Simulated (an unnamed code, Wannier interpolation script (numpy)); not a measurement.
# ZrTi: cost and accuracy of the Hall conductivities

Aim: repeat the whole chain for ZrTi with tighter settings, and see what each step buys.

Main program and level: unnamed code; PBE, plane waves, spinors with spin–orbit coupling; Wannier interpolation.

This is a report of a sequence of runs, with most program output left out.

## (1) The structure

Symmetry: P4/mmm, No. 123, tetragonal system. The conventional cell has a = 3.112 Å, b = 3.112 Å, c = 4.198 Å, α = 90.00°, β = 90.00°, γ = 90.00°. Zr has 8 Ti at 3.04 Å and 4 Zr at 3.11 Å nearest. Nearest to Ti lie 8 Zr at 3.04 Å and 4 Ti at 3.11 Å. Farther neighbours are not listed.

Structure file:

```cif
data_structure
_symmetry_space_group_name_H-M 'P 1'
_symmetry_Int_Tables_number 1
_cell_length_a 3.1119
_cell_length_b 3.1119
_cell_length_c 4.1978
_cell_angle_alpha 90.000
_cell_angle_beta 90.000
_cell_angle_gamma 90.000
_cell_volume 40.65
loop_
_atom_site_label
_atom_site_type_symbol
_atom_site_fract_x
_atom_site_fract_y
_atom_site_fract_z
_atom_site_occupancy
Zr1 Zr 0.50000 0.50000 0.50000 1
Ti2 Ti 0.00000 0.00000 0.00000 1
```

The cell is taken from the Materials Project. The cell comes from a database of computed structures and need not be a phase that has been made.

## (2) The state with spin–orbit coupling, the unnamed code

A spin Hall current needs spin–orbit coupling here, so the states are spinors from the start. The run fixes the density and the energy scale for the windows of the Wannier step. A path through the zone is solved too, as a test for the model.

Input file input.yaml:

```yaml
crystal:
  lattice:
    - [3.111935, 0.0, 0.0]
    - [0.0, 3.111935, 0.0]
    - [0.0, 0.0, 4.197765]
  atoms:
    - { symbol: Zr, position: [0.5, 0.5, 0.5] }
    - { symbol: Ti, position: [0.0, 0.0, 0.0] }
kpoints:
  mp_grid: { grid: [6, 6, 4] }
  band_path:
    path:
      - [0.0, 0.0, 0.0]
      - [0.0, 0.5, 0.0]
      - [0.5, 0.5, 0.0]
      - [0.0, 0.0, 0.0]
      - [0.0, 0.0, 0.5]
      - [0.0, 0.5, 0.5]
    npoints: 15
scf:
  occupations: { method: fermi_dirac, width: 0.05 }
  n_extra_bands: 30
  max_iter: 120
hamiltonian:
  xc: pbe
magnetization:
  noncollinear: true
  spin_orbit: true
output:
  write_bands: true
  eigenvalues: true
checkpoint:
  write: ck
```

Launch:

```sh
> dft run input.yaml --threads 4 --pin off --max-ram 9216MiB --backend cpu --events-out ev --progress --plain --runs-dir out
```

Run time: 8.3 s. Hardware: 4 threads of Intel Xeon Platinum 8488C (Sapphire Rapids), shared host; peak memory 0.62 GiB.

Numbers from this step:

| Item | Value |
| --- | --- |
| Fermi energy | 13.61 eV |

The run, held to time reversal, converged; its Fermi energy lies at 13.61 eV on this program's zero.

## (3) Overlaps and projections

The dense sums are done on a tight-binding model made from this coarse mesh. The frozen window covers the Fermi energy, where the model has to be best; the outer window reaches high to give the trial orbitals states to project on.

Trial orbitals: Zr 5s, Zr 5p, Zr 4d, Ti 4s, Ti 4p and Ti 3d (36 spinor functions). The windows are counted from the Fermi energy of the run before: outer to 33.4 eV above it, frozen to 2.0 eV.

input.yaml, the sections that differ from step 2:

```yaml
kpoints:
  mp_grid: { grid: [6, 6, 4] }
checkpoint:
  read: ck
output:
  wannier:
    kmesh: [4, 4, 3]
    projections:
      - { species: Zr, l: s, shell: 5 }
      - { species: Zr, l: p, shell: 5 }
      - { species: Zr, l: d, shell: 4 }
      - { species: Ti, l: s, shell: 4 }
      - { species: Ti, l: p, shell: 4 }
      - { species: Ti, l: d, shell: 3 }
    seedname: w
    disentanglement: { window: [7.7, 47.02], frozen_window: [7.7, 15.61] }
# crystal, scf, hamiltonian, magnetization: as in step 2
```

It took 16 s on 4 threads; peak memory 0.81 GiB; 55 s of CPU time.

The run wrote the overlaps, projections and energies for the next step.

## (4) Berry-phase sums

Now the model is summed over the zone. Several meshes show the convergence; the finer ones use the symmetry of the state to skip equivalent points.

A script picks the subspace from the projections, lowers the spread by a short descent, and takes spin and orbital operators from the orthonormalised projections. Pairs of states closer than 0.02 eV are damped in the spin and orbital sums (the key broadening serves the optics alone). Meshes are rounded to multiples of the Wannier mesh, and the results are averaged over the point group, which imposes its zeros and equalities. The tops of the windows are set anew from the energies on the Wannier mesh. The key l_leaves_out drops the listed p shells from the orbital operator. 

Input file berry.in:

```
seed = w
model = projections
fermi_energy = 13.61425
temperature = 100
threads = 4
electrons = 8
meshes = 20 20 15  44 44 33  68 68 51
reduce_mesh = true
outer_window = 7.7 46.68
frozen_window = 7.7 15.61
subspace_iterations = 15
spread_steps = 150
start = atomic
l_leaves_out = 2 5  # p shells of the metals
broadening = 0.2
bands_file = bands.tsv
path = 0 0 0  0 0.5 0  0.5 0.5 0  0 0 0  0 0 0.5  0 0.5 0.5
check_window = 1.5
```

Launch:

```sh
> python berry.py berry.in
```

Elapsed: 39 s, on 4 threads; peak memory 0.28 GiB.

The model misses the run's bands near the Fermi energy by more than 50 meV r.m.s. or 400 meV, so its sums are not taken as properties.

This step gave:

```
least singular value of the projections            : 0.06251
miss along the path near the Fermi energy, r.m.s.  : 0.05400 eV
miss along the path near the Fermi energy, largest : 0.4075 eV
```

## (5) The state with spin–orbit coupling, the unnamed code

The chain is run anew with the self-consistent mesh, the Wannier mesh and the top of the frozen window raised together, so their effects aren't told apart.

input.yaml, the sections that differ from step 3:

```yaml
kpoints:
  mp_grid: { grid: [7, 7, 5] }
  band_path:
    path:
      - [0.0, 0.0, 0.0]
      - [0.0, 0.5, 0.0]
      - [0.5, 0.5, 0.0]
      - [0.0, 0.0, 0.0]
      - [0.0, 0.0, 0.5]
      - [0.0, 0.5, 0.5]
    npoints: 15
output:
  write_bands: true
  eigenvalues: true
checkpoint:
  write: ck
# crystal, scf, hamiltonian, magnetization: as in step 3
```

Launch:

```sh
> dft run input.yaml --threads 4 --pin off --max-ram 9216MiB --backend cpu --events-out ev --progress --plain --runs-dir out
```

The job ended after 8.9 s (4 threads; peak memory 0.62 GiB).

This step gave:

| Quantity | Value |
| --- | --- |
| Fermi energy | 13.60 eV |

The run, held to time reversal, converged; its Fermi energy lies at 13.60 eV on this program's zero.

Against the run before, the free energy moves by 5.8 meV an atom.

## (6) The Wannier set

The Wannier step is made anew for this run.

Trial orbitals: Zr 5s, Zr 5p, Zr 4d, Ti 4s, Ti 4p and Ti 3d (36 spinor functions). The windows are counted from the Fermi energy of the run before: outer to 33.4 eV above it, frozen to 3.0 eV.

input.yaml, the sections that differ from step 5:

```yaml
kpoints:
  mp_grid: { grid: [7, 7, 5] }
checkpoint:
  read: ck
output:
  wannier:
    kmesh: [5, 5, 3]
    projections:
      - { species: Zr, l: s, shell: 5 }
      - { species: Zr, l: p, shell: 5 }
      - { species: Zr, l: d, shell: 4 }
      - { species: Ti, l: s, shell: 4 }
      - { species: Ti, l: p, shell: 4 }
      - { species: Ti, l: d, shell: 3 }
    seedname: w
    disentanglement: { window: [7.7, 47.0], frozen_window: [7.7, 16.6] }
# crystal, scf, hamiltonian, magnetization: as in step 5
```

Wall time 20 s (4 threads); peak memory 0.89 GiB; 65 s of CPU time.

The run wrote the overlaps, projections and energies for the next step.

## (7) Berry-phase sums

The script again builds its own model from the overlaps and sums it.

Input file berry.in:

```
seed = w
model = projections
fermi_energy = 13.60078
temperature = 100
threads = 4
electrons = 8
meshes = 25 25 15  50 50 30  70 70 42
reduce_mesh = true
outer_window = 7.7 46.67
frozen_window = 7.7 16.60
subspace_iterations = 15
spread_steps = 150
start = atomic
broadening = 0.1
bands_file = bands.tsv
path = 0 0 0  0 0.5 0  0.5 0.5 0  0 0 0  0 0 0.5  0 0.5 0.5
check_window = 1.5
```

Launch:

```sh
> python berry.py berry.in
```

It took 81 s on 4 threads; peak memory 0.45 GiB; 4 min of CPU time.

The model follows the run's bands within 1.5 eV of the Fermi energy to 27 meV r.m.s. and 146 meV at worst, inside the 50 and 400 meV that were set as limits.

On the meshes from coarse to fine the spin Hall component z:xy at 100 K reads -89, -31 and -44 (hbar/e) S/cm. The last step changes it by about 30 %, so the sum is not converged.

## (8) Self-consistent run, the unnamed code

input.yaml, the sections that differ from step 6:

```yaml
kpoints:
  mp_grid: { grid: [9, 9, 6] }
  band_path:
    path:
      - [0.0, 0.0, 0.0]
      - [0.0, 0.5, 0.0]
      - [0.5, 0.5, 0.0]
      - [0.0, 0.0, 0.0]
      - [0.0, 0.0, 0.5]
      - [0.0, 0.5, 0.5]
    npoints: 15
output:
  write_bands: true
  eigenvalues: true
checkpoint:
  write: ck
# crystal, scf, hamiltonian, magnetization: as in step 6
```

Launch:

```sh
> dft run input.yaml --threads 4 --pin off --max-ram 9216MiB --backend cpu --events-out ev --progress --plain --runs-dir out
```

Wall time 11 s (4 threads); peak memory 0.69 GiB; 43 s of CPU time.

This step gave:

* Fermi energy: 13.62 eV

The run, held to time reversal, converged; its Fermi energy lies at 13.62 eV on this program's zero.

Against the run before, the free energy moves by 0.47 meV an atom.

## (9) The Wannier set

Trial orbitals: Zr 5s, Zr 5p, Zr 4d, Ti 4s, Ti 4p and Ti 3d (36 spinor functions). The windows are counted from the Fermi energy of the run before: outer to 33.4 eV above it, frozen to 4.0 eV.

input.yaml, the sections that differ from step 8:

```yaml
kpoints:
  mp_grid: { grid: [9, 9, 6] }
checkpoint:
  read: ck
output:
  wannier:
    kmesh: [6, 6, 4]
    projections:
      - { species: Zr, l: s, shell: 5 }
      - { species: Zr, l: p, shell: 5 }
      - { species: Zr, l: d, shell: 4 }
      - { species: Ti, l: s, shell: 4 }
      - { species: Ti, l: p, shell: 4 }
      - { species: Ti, l: d, shell: 3 }
    seedname: w
    disentanglement: { window: [7.7, 47.02], frozen_window: [7.7, 17.62] }
# crystal, scf, hamiltonian, magnetization: as in step 8
```

The job ended after 38 s (4 threads; peak memory 1.3 GiB).

The run wrote the overlaps, projections and energies for the next step.

## (10) Sums over the zone

Input file berry.in:

```
seed = w
model = projections
fermi_energy = 13.61974
temperature = 100
threads = 4
electrons = 8
meshes = 24 24 16  48 48 32  72 72 48
reduce_mesh = true
outer_window = 7.7 46.68
frozen_window = 7.7 17.62
subspace_iterations = 15
spread_steps = 150
start = atomic
broadening = 0.05
bands_file = bands.tsv
path = 0 0 0  0 0.5 0  0.5 0.5 0  0 0 0  0 0 0.5  0 0.5 0.5
check_window = 1.5
```

Launch:

```sh
> python berry.py berry.in
```

It took 85 s on 4 threads; peak memory 0.56 GiB; 4.4 min of CPU time.

The model follows the run's bands within 1.5 eV of the Fermi energy to 7.1 meV r.m.s. and 42 meV at worst, inside the 50 and 400 meV that were set as limits.

On the meshes from coarse to fine the spin Hall component z:xy at 100 K reads -47, -39 and -54 (hbar/e) S/cm. The last step changes it by about 28 %, so the sum is not converged.

## (11) Side by side

```
                             run  spin Hall conductivity ((hbar/e) S/cm)  miss along the path near the Fermi energy, r.m.s. (eV)  core-minutes
420 eV, SCF 7×7×5, Wannier 5×5×3                                     -44                                                  0.0275           7.3
420 eV, SCF 9×9×6, Wannier 6×6×4                                     -54                                                 0.00709           8.9
```

The runs together, line z:xy. Spin Hall conductivity, z:xy against shift of the Fermi energy, zero at the neutral filling; values in (hbar/e) S/cm:

```
shift of the Fermi energy (eV)  420 eV, SCF 7×7×5, Wannier 5×5×3  420 eV, SCF 9×9×6, Wannier 6×6×4
                         -1.50                              80.4                                83
                         -1.35                               128                               132
                         -1.20                               915                               934
                         -1.05                              61.3                              76.8
                         -0.95                              30.1                              39.2
                         -0.80                              43.5                              51.8
                         -0.65                              56.2                              50.2
                         -0.50                               -71                             -97.9
                         -0.35                             -54.2                             -79.2
                         -0.20                              35.9                               9.2
                         -0.05                             -40.1                             -49.5
                          0.00                               -44                             -53.8
                          0.05                             -41.4                             -49.2
                          0.20                             -24.8                             -18.9
                          0.35                              55.2                              66.7
                          0.50                             -66.3                             -34.8
                          0.65                              -339                              -340
                          0.80                              -377                              -438
                          0.95                              -454                              -399
                          1.05                              -543                              -531
                          1.20                              -519                              -474
                          1.35                             -20.1                              -138
                          1.50                              -170                              -118
```

## (12) Outcome

| Item | Value |
| --- | --- |
| spin Hall conductivity z:xy, 420 eV, SCF 7×7×5, Wannier 5×5×3 | -44 (hbar/e) S/cm, in doubt |
| spin Hall conductivity z:xy, 420 eV, SCF 9×9×6, Wannier 6×6×4 | -54 (hbar/e) S/cm, in doubt |

Runs whose values don't stand are left out. From the first to the last of the runs compared the spin Hall conductivity goes from -44 to -54 (hbar/e) S/cm, at 1.2 times the cost; the last two runs differ by about 10, less than the last mesh step of their own sums (15), so at the Fermi energy no effect of these settings is shown. In doubt for 420 eV, SCF 7×7×5, Wannier 5×5×3: the spin Hall value (not converged in the mesh; on the coarsest mesh the averaging over the point group removed a part that isn't small against it). In doubt for 420 eV, SCF 9×9×6, Wannier 6×6×4: the spin Hall value (not converged in the mesh; on the coarsest mesh the averaging over the point group removed a part that isn't small against it). Only the intrinsic part is computed; wherever there are carriers, scattering adds side-jump and skew parts of either sign. The cell comes from a database of computed structures and need not be a phase that has been made.

[Logs and program files are shortened in this print: banners, set-up blocks, solver, clock and traceback lines can be left out without a mark of their own.]

[Logs are printed without paths, hosts, clocks, repeated set-up lines and the standing remarks that a program may print on its own settings, such as how far it seeks lower states.]

[Hosts, paths, dates, database ids (printed as entryN), source tags and the programs' standing remarks are cut or masked in the printed files.]

[Where a cell is said to come from a database of computed structures, the database is the Materials Project.]

[Lattice constants of own cells that a recipe calls measured were typed without a cited source.]
